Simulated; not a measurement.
# Static dielectric constant and longitudinal phonon frequencies of Sr₂SeS along the c axis

The static dielectric constant of a polar crystal tells how strongly its electrons and ions together screen a fixed charge. Its longitudinal frequencies mark the upper edges of the infrared bands of high reflectivity, and they set the energies at which electrons scatter from polar vibrations. Both follow from the transverse modes, provided that the modes are allowed to act on one another through the electric field.

The example is Sr₂SeS in space group R-3m, a hypothetical ordered crystal that need not be the stable polymorph. With four atoms in the cell, S and Se each sit on an inversion centre, and inversion exchanges the two Sr atoms. A polar motion along c therefore has three independent displacements: S, Se, and the Sr pair moving together. One combination is a uniform translation, which leaves two infrared-active modes.

## From oscillators to the dielectric function

In the harmonic approximation without damping, the amplitude $Q_j$ of a polar mode in a macroscopic field $E$ obeys

$$\ddot Q_j=-\omega_j^2Q_j+p_jE .$$

The mode charge $p_j$ is the sum of the Born effective charges, weighted with the mode's eigenvector and divided by the square roots of the masses. Its square is $S_j$. The mode adds $p_jQ_j/\Omega$ to the polarisation, where $\Omega$ without an index is the cell volume. Solving for $Q_j$ at frequency $\omega$ and summing gives

$$\varepsilon(\omega)=\varepsilon_\infty+\sum_j\frac{\Omega_j^2}{\omega_j^2-\omega^2},\qquad \Omega_j^2=\frac{S_j\,e^2}{\varepsilon_0\,\Omega\,u},$$

with $S_j$ as a number in units of $e^2/u$. The electronic part $\varepsilon_\infty$ is taken as constant, which requires vibrational energies far below the band gap.

A longitudinal wave along c has $D=0$ with $E\neq0$, so its frequency is a zero of $\varepsilon(\omega)$. Between two poles $\varepsilon$ rises from $-\infty$ to $+\infty$, so one zero lies between $\omega_1$ and $\omega_2$, and the other lies above $\omega_2$. If only one mode is kept in the sum, its zero is at

$$\left(\omega_{Lj}^{\rm alone}\right)^2=\omega_j^2+\frac{\Omega_j^2}{\varepsilon_\infty}.$$

This is first-order perturbation theory in the macroscopic field.

For two modes, $\varepsilon(\omega)=0$ is a quadratic equation in $\omega^2$. The sum $\sigma$ and the product $\rho$ of its roots are

$$\sigma=\omega_1^2+\omega_2^2+\frac{\Omega_1^2+\Omega_2^2}{\varepsilon_\infty},\qquad \rho=\omega_1^2\omega_2^2\,\frac{\varepsilon(0)}{\varepsilon_\infty}.$$

The second is the generalised Lyddane–Sachs–Teller relation.

## Data

All material data are computed. The starting structure came from the Materials Project and was then relaxed.

| quantity | symbol | value | unit | origin |
| --- | --- | --- | --- | --- |
| volume of the primitive cell | $\Omega$ | 112.50 | Å³ | computed [1] |
| electronic dielectric constant along this axis | $\varepsilon_\infty$ | 5.123 | – | computed [1] |
| transverse frequency of polar mode 1 | $\omega_1$ | 145.2 | cm⁻¹ | computed [1] |
| oscillator strength of mode 1, the squared mode charge (Σ Z* e/√M)² | $S_1$ | 0.2288 | e²/u | computed [1] |
| transverse frequency of polar mode 2 | $\omega_2$ | 208.2 | cm⁻¹ | computed [1] |
| oscillator strength of mode 2, the squared mode charge (Σ Z* e/√M)² | $S_2$ | 0.1615 | e²/u | computed [1] |

[1] Computed: unnamed code, DFT PBEsol, scalar-relativistic, plane waves, PAW.

Constants: $e$ = 1.6022×10⁻¹⁹ C; $u$ = 1.6605×10⁻²⁷ kg; $e^2/4\pi\varepsilon_0$ = 14.4 eV Å; $c$ = 2.9979×10⁸ m/s.

The runs behind the computed values (settings):

| task | program | k mesh | cutoff | occupations | volume an atom (Å³) | gap on the mesh (eV) |
| --- | --- | --- | --- | --- | --- | --- |
| phonons by linear response | unnamed code | 9×9×9 | 420 eV | fixed | 28.124 | 2.13 |

The vibrational energies are a few hundredths of an electronvolt, against a computed gap of 2.13 eV, so a constant $\varepsilon_\infty$ is well justified.

## The numbers

**Conversion factor.** With $S_j$ in $e^2/u$, $\Omega$ in Å³ and frequencies as wavenumbers, $\Omega_j^2=KS_j/\Omega$, where

$$K=\frac{e^2}{\varepsilon_0\,u\,\text{Å}^3\,(2\pi c)^2}.$$

The elementary charge converts eV to J, the factor $10^{-20}$ converts Å² to m², and the factor 100 converts m⁻¹ to cm⁻¹:

$$K=\frac{4\pi\times14.4\times1.6022\times10^{-19}}{1.6605\times10^{-27}\times10^{-20}\times(2\pi\times2.9979\times10^{8}\times100)^2}=4.9210\times10^{7}\ \text{cm}^{-2}\,\text{Å}^3\,u/e^2 .$$

**Ionic plasma frequencies, squared.**

$$\Omega_1^2=\frac{4.9210\times10^{7}\times0.2288}{112.50}=1.001\times10^{5}\ \text{cm}^{-2}$$

$$\Omega_2^2=\frac{4.9210\times10^{7}\times0.1615}{112.50}=70640\ \text{cm}^{-2}$$

**Static dielectric constant.** At $\omega=0$,

$$\varepsilon(0)=5.123+\frac{1.001\times10^{5}}{145.2^2}+\frac{70640}{208.2^2}=5.123+4.748+1.630=11.50 .$$

**Each mode by itself.**

$$\omega_{L1}^{\rm alone}=\sqrt{145.2^2+\frac{1.001\times10^{5}}{5.123}}=201.5\ \text{cm}^{-1}$$

$$\omega_{L2}^{\rm alone}=\sqrt{208.2^2+\frac{70640}{5.123}}=239.0\ \text{cm}^{-1}$$

**Both modes together.**

$$\sigma=145.2^2+208.2^2+\frac{1.001\times10^{5}+70640}{5.123}=97758\ \text{cm}^{-2}$$

$$\rho=145.2^2\times208.2^2\times\frac{11.50}{5.123}=2.0515\times10^{9}\ \text{cm}^{-4}$$

The root of the discriminant is

$$\sqrt{\sigma^2-4\rho}=\sqrt{97758^2-4\times2.0515\times10^{9}}=36750\ \text{cm}^{-2},$$

and the two longitudinal frequencies are

$$\omega_{L1}=\sqrt{\frac{97758-36750}{2}}=174.7\ \text{cm}^{-1},\qquad \omega_{L2}=\sqrt{\frac{97758+36750}{2}}=259.3\ \text{cm}^{-1}.$$

They fall in the expected intervals. Putting them back into the Lyddane–Sachs–Teller relation checks the solution of the quadratic:

$$5.123\times\left(\frac{174.7}{145.2}\times\frac{259.3}{208.2}\right)^2=11.50 .$$

## Comparison with the full diagonalisation

The reference is the dynamical matrix of the same linear-response calculation, diagonalised with the macroscopic field included.

| quantity | model | reference value | unit | model less reference |
| --- | --- | --- | --- | --- |
| strongest mode taken alone, against the diagonalisation of the dynamical matrix with the macroscopic field (longitudinal mode next above it) | 201.5 | 174.6 (a) | cm⁻¹ | +26.9 (+15.4 %) |
| highest mode taken alone, against the diagonalisation of the dynamical matrix with the macroscopic field (highest of these longitudinal modes) | 239.0 | 259.3 (a) | cm⁻¹ | −20 (−7.8 %) |
| highest zero of ε(ω), against the diagonalisation of the dynamical matrix with the macroscopic field | 259.3 | 259.3 (a) | cm⁻¹ | 0 (+0.0 %) |
| static dielectric constant, against the relaxed-ion tensor of the same run | 11.50 | 11.50 (a) | – | 0 (+0.0 %) |

(a) Full calculation, as in [1].

The agreement of $\varepsilon(0)$ and of the upper zero checks units and bookkeeping only, because the two routes are equivalent and share their inputs. For the same reason, the misses of the isolated modes are errors of that approximation alone: the lower frequency comes out 26.9 cm⁻¹ too high and the upper one about 20 cm⁻¹ too low.

The signs and sizes follow from the dielectric function. At a zero, each mode still obeys the isolated formula if $\varepsilon_\infty$ is replaced by a background that includes the other mode. At $\omega_{L1}$, below its own resonance, mode 2 adds to the screening and raises the background from about 5 to about 11, which shrinks the shift of mode 1. At $\omega_{L2}$, above its resonance, mode 1 responds in antiphase and lowers the background to about 3, which enlarges the shift of mode 2. The two errors are linked: the squares of the isolated frequencies also add up to $\sigma$, so what one square gains the other loses.

## How far the values can be trusted

Semilocal functionals such as PBEsol tend to overestimate $\varepsilon_\infty$. If it were 10 % smaller at fixed mode charges, $\sigma$ would grow by about $4\times10^{3}$ cm⁻². Both roots would rise, the upper one by at most some 7 cm⁻¹. The static constant depends more on the lower transverse frequency, whose term varies as $1/\omega_1^2$: an error of 5 % there changes $\varepsilon(0)$ by about 0.5.

Damping would round the edges of the reflectivity bands. Piezoelectric strain, which can add to a constant measured at low frequency, is forbidden here by the inversion centre.

## What the miss says about Sr₂SeS

The isolated formula needs shifts $\Omega_j^2/\varepsilon_\infty$ that are small against the spacing of the squared transverse frequencies. Here the shift of mode 1 and that spacing are both about $2\times10^{4}$ cm⁻², so the field mixes the two vibrations strongly. Assigning a longitudinal mode to one transverse partner is then only a convention.

The consequence would be visible in the infrared. The bands of negative $\varepsilon$ run from 145.2 to 174.7 cm⁻¹ and from 208.2 to 259.3 cm⁻¹, with widths of 29.5 and 51.1 cm⁻¹. The mode with the larger oscillator strength thus has the narrower band, whereas the isolated treatment gives widths of 56.3 and 30.8 cm⁻¹, in the opposite order. The computed eigenvectors show that the lower transverse mode is mainly a motion of Se against Sr, while in the upper one the light S moves against both Se and Sr. In the longitudinal waves, the common field ties these motions together.

Wall times in the study that this comes from, which may hold more runs than are used here (PBEsol, Sr2SeS, 4 atoms, k-mesh 9×9×9, cutoff 420 eV), all on 2 threads of Intel Xeon Platinum 8488C (Sapphire Rapids), shared host:

| run | runs | wall time |
| --- | --- | --- |
| cell relaxation | 2 | 10 to 32 s each |
| DFPT phonons | 1 | 5.4 min |
